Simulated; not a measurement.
## P_i (4-fold void) in BP (F-43m), charge +1

One charge state (+1) of a self-interstitial in BP (F-43m), run in a cell of 54 host atoms with 1 P put in.

Method: plane-wave PAW DFT, r2SCAN; relaxation and single points of a defect supercell at fixed charge in a uniform background.

## Step 1: The starting structure

The cell holds 55 atoms: 27 B and 28 P. Cell: a = 9.623 Å, b = 9.623 Å, c = 9.623 Å, α = 60.0°, β = 60.0°, γ = 60.0°. It derives from BP (space group F-43m). Nearest the centre at fractional (0.750, 0.083, 0.750): P55 at 0.00 Å, B41 at 1.96 Å, B5 at 1.96 Å, B37 at 1.96 Å, B47 at 1.96 Å, P52 at 2.27 Å, P36 at 2.27 Å, P54 at 2.27 Å. The cell carries charge +1.

The host's dielectric constants go in as inputs: 9.31 for the electrons alone, 9.42 with the ions, computed on the host (DFPT, PBEsol, on the r2SCAN cell), and a cell off the functional's own equilibrium shifts the ionic part.

The cell's shortest repeat is 9.6 Å.

## Step 2: Relaxation, r2SCAN

Each atom starts 0.05 Å or so off its site in a random direction: a symmetric start keeps its symmetry, and would miss off-centre moves and Jahn–Teller distortions. Forces are taken on a 2×2×2 shifted mesh. The cell holds 1 electron fewer than the neutral one, with a uniform background that keeps it neutral on the whole.

qp1.relax/input.yaml

```yaml
crystal:
  lattice:
    - [0.0, 6.80455623, 6.80455623]
    - [6.80455623, 0.0, 6.80455623]
    - [6.80455623, 6.80455623, 0.0]
  atoms:
    - { symbol: B, position: [0.0, 0.0, 0.0] }
    - { symbol: P, position: [0.25, 0.25, 0.25] }
    - { symbol: B, position: [0.0, 0.0, 0.33333333] }
    - { symbol: P, position: [0.25, 0.25, 0.58333333] }
    - { symbol: B, position: [0.0, 0.0, 0.66666667] }
    - { symbol: P, position: [0.25, 0.25, 0.91666667] }
    - { symbol: B, position: [0.0, 0.33333333, 0.0] }
    - { symbol: P, position: [0.25, 0.58333333, 0.25] }
    - { symbol: B, position: [0.0, 0.33333333, 0.33333333] }
    - { symbol: P, position: [0.25, 0.58333333, 0.58333333] }
    - { symbol: B, position: [0.0, 0.33333333, 0.66666667] }
    - { symbol: P, position: [0.25, 0.58333333, 0.91666667] }
    - { symbol: B, position: [0.0, 0.66666667, 0.0] }
    - { symbol: P, position: [0.25, 0.91666667, 0.25] }
    - { symbol: B, position: [0.0, 0.66666667, 0.33333333] }
    - { symbol: P, position: [0.25, 0.91666667, 0.58333333] }
    - { symbol: B, position: [0.0, 0.66666667, 0.66666667] }
    - { symbol: P, position: [0.25, 0.91666667, 0.91666667] }
    - { symbol: B, position: [0.33333333, 0.0, 0.0] }
    - { symbol: P, position: [0.58333333, 0.25, 0.25] }
    - { symbol: B, position: [0.33333333, 0.0, 0.33333333] }
    - { symbol: P, position: [0.58333333, 0.25, 0.58333333] }
    - { symbol: B, position: [0.33333333, 0.0, 0.66666667] }
    - { symbol: P, position: [0.58333333, 0.25, 0.91666667] }
    - { symbol: B, position: [0.33333333, 0.33333333, 0.0] }
    - { symbol: P, position: [0.58333333, 0.58333333, 0.25] }
    - { symbol: B, position: [0.33333333, 0.33333333, 0.33333333] }
    - { symbol: P, position: [0.58333333, 0.58333333, 0.58333333] }
    - { symbol: B, position: [0.33333333, 0.33333333, 0.66666667] }
    - { symbol: P, position: [0.58333333, 0.58333333, 0.91666667] }
    - { symbol: B, position: [0.33333333, 0.66666667, 0.0] }
    - { symbol: P, position: [0.58333333, 0.91666667, 0.25] }
    - { symbol: B, position: [0.33333333, 0.66666667, 0.33333333] }
    - { symbol: P, position: [0.58333333, 0.91666667, 0.58333333] }
    - { symbol: B, position: [0.33333333, 0.66666667, 0.66666667] }
    - { symbol: P, position: [0.58333333, 0.91666667, 0.91666667] }
    - { symbol: B, position: [0.66666667, 0.0, 0.0] }
    - { symbol: P, position: [0.91666667, 0.25, 0.25] }
    - { symbol: B, position: [0.66666667, 0.0, 0.33333333] }
    - { symbol: P, position: [0.91666667, 0.25, 0.58333333] }
    - { symbol: B, position: [0.66666667, 0.0, 0.66666667] }
    - { symbol: P, position: [0.91666667, 0.25, 0.91666667] }
    - { symbol: B, position: [0.66666667, 0.33333333, 0.0] }
    - { symbol: P, position: [0.91666667, 0.58333333, 0.25] }
    - { symbol: B, position: [0.66666667, 0.33333333, 0.33333333] }
    - { symbol: P, position: [0.91666667, 0.58333333, 0.58333333] }
    - { symbol: B, position: [0.66666667, 0.33333333, 0.66666667] }
    - { symbol: P, position: [0.91666667, 0.58333333, 0.91666667] }
    - { symbol: B, position: [0.66666667, 0.66666667, 0.0] }
    - { symbol: P, position: [0.91666667, 0.91666667, 0.25] }
    - { symbol: B, position: [0.66666667, 0.66666667, 0.33333333] }
    - { symbol: P, position: [0.91666667, 0.91666667, 0.58333333] }
    - { symbol: B, position: [0.66666667, 0.66666667, 0.66666667] }
    - { symbol: P, position: [0.91666667, 0.91666667, 0.91666667] }
    - { symbol: P, position: [0.75, 0.083333, 0.75] }
  host:
    repeats: [3, 3, 3]
    atoms:
      - { symbol: B, position: [0.0, 0.0, 0.0] }
      - { symbol: P, position: [0.75, 0.75, 0.75] }
total_charge: 1
basis:
  ecutwfc: 500
  xc_grid: 2
hamiltonian:
  xc: r2scan
  pseudopotentials: { kind: paw, paw: { folder: soft_1 } }
kpoints:
  mp_grid: { grid: [2, 2, 2], shift: [0.5, 0.5, 0.5] }
scf:
  occupations: { method: fixed }
  max_iter: 80
output:
  forces: true
  charged_corrections:
    epsilon: 9.31
    static_epsilon: 9.42
    defect_position: [0.75, 0.083333, 0.75]
relax:
  f_tol: 0.02
  max_steps: 80
  random_displacement: { amplitude: 0.05, seed: 5221 }
checkpoint:
  write: "../qp1.relax.run"
  compress: false
  write_wavefunctions: true
  write_every: 100000
```

Started as:

```sh
> dft run input.yaml --threads 4 --pin off --max-ram 7536MiB --backend cpu --events-out ev --progress --plain --runs-dir out
```

Numbers of over 12 decimals in the logs are rounded to 6 here.

The log of the run:

```text
[... repeated set-up lines and file paths are left out, and long positions are rounded to six places ...]
Engine: dft, aarch64-unknown-linux-gnu
Pseudopotentials: kind: paw
Pseudopotential: B, paw, valence charge 3, recommended cutoff 500 eV (meta_gga), soft_1/B.paw
Pseudopotential: P, paw, valence charge 5, recommended cutoff 500 eV (meta_gga), soft_1/P.paw
Functional definition: r2SCAN
  parameter k0 = 0.174
  parameter k1 = 0.065
  parameter a1 = 4.9479
  exchange = r2scan_x(k0 = k0, k1 = k1, a1 = a1)
  correlation = r2scan_c
Crystal: 55 atoms, lattice volume = 630.129 Å³
Basis set: ecut = 500 eV, 16049 PW (Γ), exchange–correlation on 144×144×144 points (8 copies of the dense FFT grid, shifted against one another)
Bands: 165, of which v1, the nominal top of the filled ones, is band 110 counted from 1 (109 counted from 0)
Symmetry: 1 space group operations
k-points: 4 of 8 (time reversal used)
Non-local potential: B, projectors of the file, l = 0: 2, l = 1: 2, l = 2: 1
Non-local potential: P, projectors of the file, l = 0: 2, l = 1: 2, l = 2: 1
PAW form: soft (Blöchl's): semilocal exchange-correlation on the pseudo side does not see the compensation charge
PAW frozen core: B, regenerated for the run's functional (the file was generated under x = pbe(κ = 0.804, μ = 0.219515), c = pbe(β = 0.066725))
PAW frozen core: P, regenerated for the run's functional (the file was generated under x = pbe(κ = 0.804, μ = 0.219515), c = pbe(β = 0.066725))
PAW one-centre angular grid: B, 302 points (default); XC on 223 of its mesh's 2233 points in the sphere
PAW one-centre angular grid: P, 302 points (default); XC on 160 Gauss nodes
Initial density: superposition of atomic densities (chi_scale 0.1, normalization cell, long waves kept (reshape's long-wave potential 0.02 eV rms))
Initial wavefunctions: pseudopotential atomic-orbital guess
Functional: x = r2scan, c = r2scan; τ floored in thin density (d = 2e-4 eV/Å³)
SCF iter   1: F=—  HF=-25518.137236 eV  |F-HF|=—  |Δ(HF+E_count)|=         —  Δρ=8.58e-2  dr2=5.11e1  dr2_τ=5.76e0  ethr=3.10e-3  ⟨swp⟩=6.8  Hψ=2569  notcnv=0  defer=208
preconditioner: auto → Resta (q_TF=auto, 2.289 Å⁻¹)  ε∞=4.5  [insulator: Δε(μ)=0.020 eV  Ē_g=11.710 eV  n_scr=136 (ndim 8)  ℏωp=21.9 eV  f_vac=0.000  ε∞_Penn≈4.5]
SCF iter   2: F=—  HF=-25508.402256 eV  |F-HF|=—  |Δ(HF+E_count)|=    9.73e0  Δρ=4.25e-2  dr2=1.10e1  dr2_τ=2.43e-1  ethr=3.10e-3  ⟨swp⟩=3.0  Hψ=1164  notcnv=0  defer=209
SCF iter   3: F=—  HF=-25507.252139 eV  |F-HF|=—  |Δ(HF+E_count)|=    1.15e0  Δρ=8.70e-3  dr2=5.32e-1  dr2_τ=1.81e-2  ethr=3.10e-3  ⟨swp⟩=2.5  Hψ=853  notcnv=0  defer=206
SCF iter   4: F=—  HF=-25507.277213 eV  |F-HF|=—  |Δ(HF+E_count)|=   2.51e-2  Δρ=1.74e-3  dr2=3.90e-2  dr2_τ=1.76e-3  ethr=2.42e-4  ⟨swp⟩=3.5  Hψ=993  notcnv=0  defer=212
SCF iter   5: F=—  HF=-25507.277384 eV  |F-HF|=—  |Δ(HF+E_count)|=   1.71e-4  Δρ=6.86e-4  dr2=3.23e-3  dr2_τ=1.68e-4  ethr=1.77e-5  ⟨swp⟩=4.2  Hψ=913  notcnv=0  defer=212
SCF iter   6: F=—  HF=-25507.277813 eV  |F-HF|=—  |Δ(HF+E_count)|=   4.29e-4  Δρ=1.14e-4  dr2=9.94e-5  dr2_τ=4.96e-6  ethr=1.47e-6  ⟨swp⟩=2.8  Hψ=995  notcnv=0  defer=212
SCF iter   7: F=-25507.277833 eV  HF=-25507.277840 eV  |F-HF|=6.26e-6  |Δ(HF+E_count)|=   2.68e-5  Δρ=2.91e-5  dr2=9.84e-6  dr2_τ=2.94e-7  ethr=4.55e-9  ⟨swp⟩=6.8  Hψ=2367  notcnv=0
SCF 1 converged in 7 iterations: F = -25507.277833 eV  dr2 = 9.84e-6
  greatest PAW one-centre occupation: 0.852 electrons in one spin orbital (limit 2), on the P atom at site 54 (counted from 0), in its partial waves of l = 0
relax step   1: F+E_penalty+E_count = -25507.27783326 eV  Δ(F+E_penalty+E_count) = +0.000e0 eV  max|allowed force component| = 3.661e0 eV/Å  Δτ_max = 0.0000 Å  (7 SCF iters, dr2 threshold 1.00e-5 eV, accepted)
[... the SCF cycles and remarks between the steps are left out from here to the last step ...]
relax step   2: F+E_penalty+E_count = -25509.09136146 eV  Δ(F+E_penalty+E_count) = -1.814e0 eV  max|allowed force component| = 1.811e0 eV/Å  Δτ_max = 0.0967 Å  (5 SCF iters, dr2 threshold 1.00e-4 eV, accepted)
relax step   3: F+E_penalty+E_count = -25509.89755658 eV  Δ(F+E_penalty+E_count) = -8.062e-1 eV  max|allowed force component| = 1.274e0 eV/Å  Δτ_max = 0.2000 Å  (5 SCF iters, dr2 threshold 1.00e-4 eV, accepted)
relax step   4: F+E_penalty+E_count = -25510.22354407 eV  Δ(F+E_penalty+E_count) = -3.260e-1 eV  max|allowed force component| = 1.480e0 eV/Å  Δτ_max = 0.2000 Å  (5 SCF iters, dr2 threshold 1.00e-4 eV, accepted)
relax step   5: F+E_penalty+E_count = -25510.67241411 eV  Δ(F+E_penalty+E_count) = -4.489e-1 eV  max|allowed force component| = 1.283e0 eV/Å  Δτ_max = 0.1947 Å  (5 SCF iters, dr2 threshold 1.00e-4 eV, accepted)
relax step   6: F+E_penalty+E_count = -25511.09806468 eV  Δ(F+E_penalty+E_count) = -4.257e-1 eV  max|allowed force component| = 3.044e-1 eV/Å  Δτ_max = 0.2000 Å  (5 SCF iters, dr2 threshold 1.00e-4 eV, accepted)
relax step   7: F+E_penalty+E_count = -25511.14631841 eV  Δ(F+E_penalty+E_count) = -4.825e-2 eV  max|allowed force component| = 1.698e-1 eV/Å  Δτ_max = 0.1538 Å  (6 SCF iters, dr2 threshold 5.79e-6 eV, accepted)
relax step   8: F+E_penalty+E_count = -25511.14989102 eV  Δ(F+E_penalty+E_count) = -3.573e-3 eV  max|allowed force component| = 1.338e-1 eV/Å  Δτ_max = 0.0433 Å  (5 SCF iters, dr2 threshold 1.80e-6 eV, accepted)
relax step   9: F+E_penalty+E_count = -25511.15333810 eV  Δ(F+E_penalty+E_count) = -3.447e-3 eV  max|allowed force component| = 2.398e-2 eV/Å  Δτ_max = 0.0233 Å  (4 SCF iters, dr2 threshold 5.56e-6 eV, accepted)
SCF iter   1: F=—  HF=-25511.153692 eV  |F-HF|=—  |Δ(HF+E_count)|=         —  Δρ=1.53e-4  dr2=1.48e-4  dr2_τ=5.88e-5  ethr=4.41e-7  ⟨swp⟩=5.0  Hψ=1371  notcnv=0  defer=212
SCF iter   2: F=—  HF=-25511.153702 eV  |F-HF|=—  |Δ(HF+E_count)|=   9.91e-6  Δρ=8.33e-5  dr2=3.25e-5  dr2_τ=2.87e-7  ethr=6.74e-8  ⟨swp⟩=2.0  Hψ=869  notcnv=0  defer=212
SCF iter   3: F=—  HF=-25511.153488 eV  |F-HF|=—  |Δ(HF+E_count)|=   2.13e-4  Δρ=1.31e-5  dr2=1.06e-6  dr2_τ=5.63e-8  ethr=1.48e-8  ⟨swp⟩=2.0  Hψ=912  notcnv=0  defer=212
SCF iter   4: F=-25511.153489 eV  HF=-25511.153489 eV  |F-HF|=3.42e-10  |Δ(HF+E_count)|=   4.98e-8  Δρ=2.90e-6  dr2=5.41e-8  dr2_τ=1.84e-9  ethr=4.55e-11  ⟨swp⟩=6.0  Hψ=2329  notcnv=0
SCF 10 converged in 4 iterations: F = -25511.153489 eV  dr2 = 5.41e-8
relax step  10: F+E_penalty+E_count = -25511.15348853 eV  Δ(F+E_penalty+E_count) = -1.504e-4 eV  max|allowed force component| = 9.797e-3 eV/Å  Δτ_max = 0.0029 Å  (4 SCF iters, accepted)
NSCF: frozen V_eff on 4 k-points
the band table was solved once a step of the walk had ended and its energy, with any forces and stress, was formed, with the checks that follow a solve (3947 applications of the Hamiltonian). They found nothing against the state; [...]
iter 1 solved again at ethr=2.46e-11 eV; its pass at ethr=3.10e-3 eV (dr2=5.41e-8 eV) is discarded
SCF iter   1: F=—  HF=-25511.153489 eV  |F-HF|=—  |Δ(HF+E_count)|=         —  Δρ=2.90e-6  dr2=5.41e-8  dr2_τ=1.84e-9  ethr=2.46e-11  ⟨swp⟩=1.0  Hψ=1836  notcnv=0
SCF iter   2: F=-25511.153489 eV  HF=-25511.153489 eV  |F-HF|=6.43e-9  |Δ(HF+E_count)|=   8.21e-9  Δρ=1.74e-6  dr2=1.47e-8  dr2_τ=2.23e-10  ethr=2.46e-11  ⟨swp⟩=4.2  Hψ=1588  notcnv=0
SCF 11 converged in 2 iterations: F = -25511.153489 eV  dr2 = 1.47e-8
NSCF: frozen V_eff on 4 k-points
the band table was solved once a step of the walk had ended and its energy, with any forces and stress, was formed, with the checks that follow a solve (2469 applications of the Hamiltonian). They found nothing against the state; [...]
SCF converged after 2 iterations
Free energy (F): -25511.153489 eV
Harris-Foulkes:  -25511.153489 eV  (|F-HF|=6.43e-9)
Internal energy: -25511.153489 eV  (E = F + TS)
E sigma→0 (E₀):  -25511.153489 eV
Fermi energy:    9.829365 eV
--- Per-component energies (eV) ---
  E_band       = 572.360790
  E_kinetic    = 3339.244776
  E_local      = -1655.947801  (includes V_loc(G=0)·N_el)
  E_nonlocal   = 1081.975511
  E_hartree    = 481.323146
  E_xc         = -2808.092825
  E_vxc        = -3008.553494  (∫ρ·V_xc dr)
  E_paw        = -17997.975639  (= ΣΔE_a)
  E_vpaw       = -283.837597  (= ΣTr[D̂ρ^β])
  E_aug_tail   = 0.000007  (compensation charges beyond the density's cutoff)
  E_vtau       = 136.833066  (kinetic-family band-sum trace: ∫τ·v_τ [+ j·A + Jᵃ·Aᵃ] dr)
  E_ewald      = -7948.639142
  E_core_change = -3.041523  (= ΣΔE_core)
  E_smearing   = -0.000000  (= −TS)
  E_closure    = -0.000000  (closes the sum)
  E_deformation_potential = 16.632637  (in the stress; not in F)
  Σ components = -25511.153489   (vs F -25511.153489, Δ=0.00e0)
--- Forces (eV/Å), atoms counted from 1 ---
  atom   1  B      0.00093133     0.00067281     0.00182320
  atom   2  P     -0.00031653    -0.00020020    -0.00071109
  [... 2 atoms left out ...]
  atom   5  B     -0.00101440     0.00021456     0.00171075
  [... 16 atoms left out ...]
  atom  22  P     -0.00072421     0.00076565    -0.00192411
  [... 1 atom left out ...]
  atom  24  P     -0.00274792    -0.00278631    -0.00600361
  [... 11 atoms left out ...]
  atom  36  P     -0.00041436    -0.00099332    -0.00017998
  atom  37  B      0.00572200     0.00465772    -0.00403454
  [... 3 atoms left out ...]
  atom  41  B      0.00032545     0.00074711     0.00028601
  [... 5 atoms left out ...]
  atom  47  B      0.00275096    -0.00326025     0.00624091
  [... 4 atoms left out ...]
  atom  52  P      0.00103031    -0.00072431    -0.00144215
  [... 1 atom left out ...]
  atom  54  P     -0.00357761    -0.00248165    -0.00697486
  atom  55  P     -0.00223609     0.00375791     0.00380977
  max |Σ_I F_I| component: 2.26e-3 eV/Å
--- Charged-cell corrections in eV (Makov–Payne, q = +1.000 e, ε = 9.420) ---
  F (periodic)     = -25511.153489  (uncorrected; the corrections below are reported, never added to it)
  E_corr1          = +0.257494  (monopole, q²α_M/2εL)
  F Makov-Payne    = -25510.895994  (F + E_corr1; no measured alignment; for a localised charge, not one spread in a band: unchecked)
  no potential alignment in this run, which stands beside a crystal: run the host's input off dft write-host-input, and read the two finished runs by dft place-levels (neither reads a slab, a wire or a sheet, whose cell leaves a vacuum)
--- Band table (eV) ---
  k-point 0: bands = ["-7.5532", "-6.2207", "-5.4903", "-5.2522", [... 157 left out ...] "15.9195", "16.6348", "16.8207", "16.8221"]
  k-point 1: bands = ["-7.4758", "-6.2784", "-5.7868", "-5.5454", [... 157 left out ...] "15.8211", "15.9028", "16.0129", "16.0413"]
  [... further k-points left out ...]
--- Relaxed structure (10 steps of the walk, 10 accepted, 0 SCFs on fresh bases) ---
  F+E_penalty+E_count = -25511.15348853 eV   max|allowed force component| = 9.797e-3 eV/Å
  atoms:
    - { symbol: B, position: [0.003205, -0.004009, 0.004075] }
    - { symbol: P, position: [0.249402, 0.249655, 0.250288] }
    [... 2 atoms left out ...]
    - { symbol: B, position: [0.005688, -0.008358, 0.658344] }
    [... 16 atoms left out ...]
    - { symbol: P, position: [0.578551, 0.250624, 0.579320] }
    [... 1 atom left out ...]
    - { symbol: P, position: [0.558596, 0.267317, 0.933943] }
    [... 11 atoms left out ...]
    - { symbol: P, position: [0.578556, 0.912619, 0.917305] }
    - { symbol: B, position: [0.657511, -0.009172, 0.006689] }
    [... 3 atoms left out ...]
    - { symbol: B, position: [0.665415, -0.000384, 0.666299] }
    [... 5 atoms left out ...]
    - { symbol: B, position: [0.657477, 0.340000, 0.657582] }
    [... 4 atoms left out ...]
    - { symbol: P, position: [0.916424, 0.912870, 0.579557] }
    [... 1 atom left out ...]
    - { symbol: P, position: [0.932993, 0.892949, 0.933226] }
    - { symbol: P, position: [0.785821, 0.121411, 0.788177] }
```

Wall time 4.1 min (4 threads of Arm Neoverse V1, shared host); peak memory 3 GiB; 16 min of CPU time.

Step by step:

```csv
step,energy less that of the first step (eV),largest force component (eV/Å)
1,0.0000,3.6615
2,-1.8135,1.8111
3,-2.6197,1.2740
4,-2.9457,1.4800
5,-3.3946,1.2832
6,-3.8202,0.3044
7,-3.8685,0.1698
8,-3.8721,0.1338
9,-3.8755,0.0240
10,-3.8757,0.0098
```

The atoms that moved most (Å, from the sites as typed, ahead of the random displacement, the mean shift of all atoms taken out):

```csv
atom,dx,dy,dz,length
P55,0.515,0.505,0.505,0.880
P24,0.231,-0.049,-0.049,0.241
P54,-0.053,0.225,-0.048,0.237
P40,-0.053,-0.048,0.225,0.236
B37,-0.021,-0.015,-0.123,0.126
B47,-0.021,-0.123,-0.015,0.125
B5,-0.118,-0.016,-0.016,0.120
B13,-0.070,0.049,-0.070,0.110
```

The largest force component ends at 0.0098 eV/Å, within the tolerance of 0.02 eV/Å. The energy fell by 3.88 eV, counted from the randomly displaced start.

Neighbours of P55 at the end:

```csv
atom,distance (Å)
B37,1.959
B47,1.960
B5,1.968
P24,2.134
P54,2.141
P40,2.141
B41,2.861
P36,2.931
P22,2.931
P52,2.936
P42,2.963
```

(Continued in part 2 of 2.)

[Logs are printed without paths, hosts, clocks, repeated set-up lines and the standing remarks that a program may print on its own settings, such as how far it seeks lower states.]

[Hosts, paths, dates, database ids (printed as entryN), source tags and the programs' standing remarks are cut or masked in the printed files.]

[A defect's name tells the site on which it was built; relaxed atoms can leave that site.]

[For some hosts the program warned that the k-mesh of the response run may be too coarse for force constants and the static dielectric constant; such warnings are not shown here.]
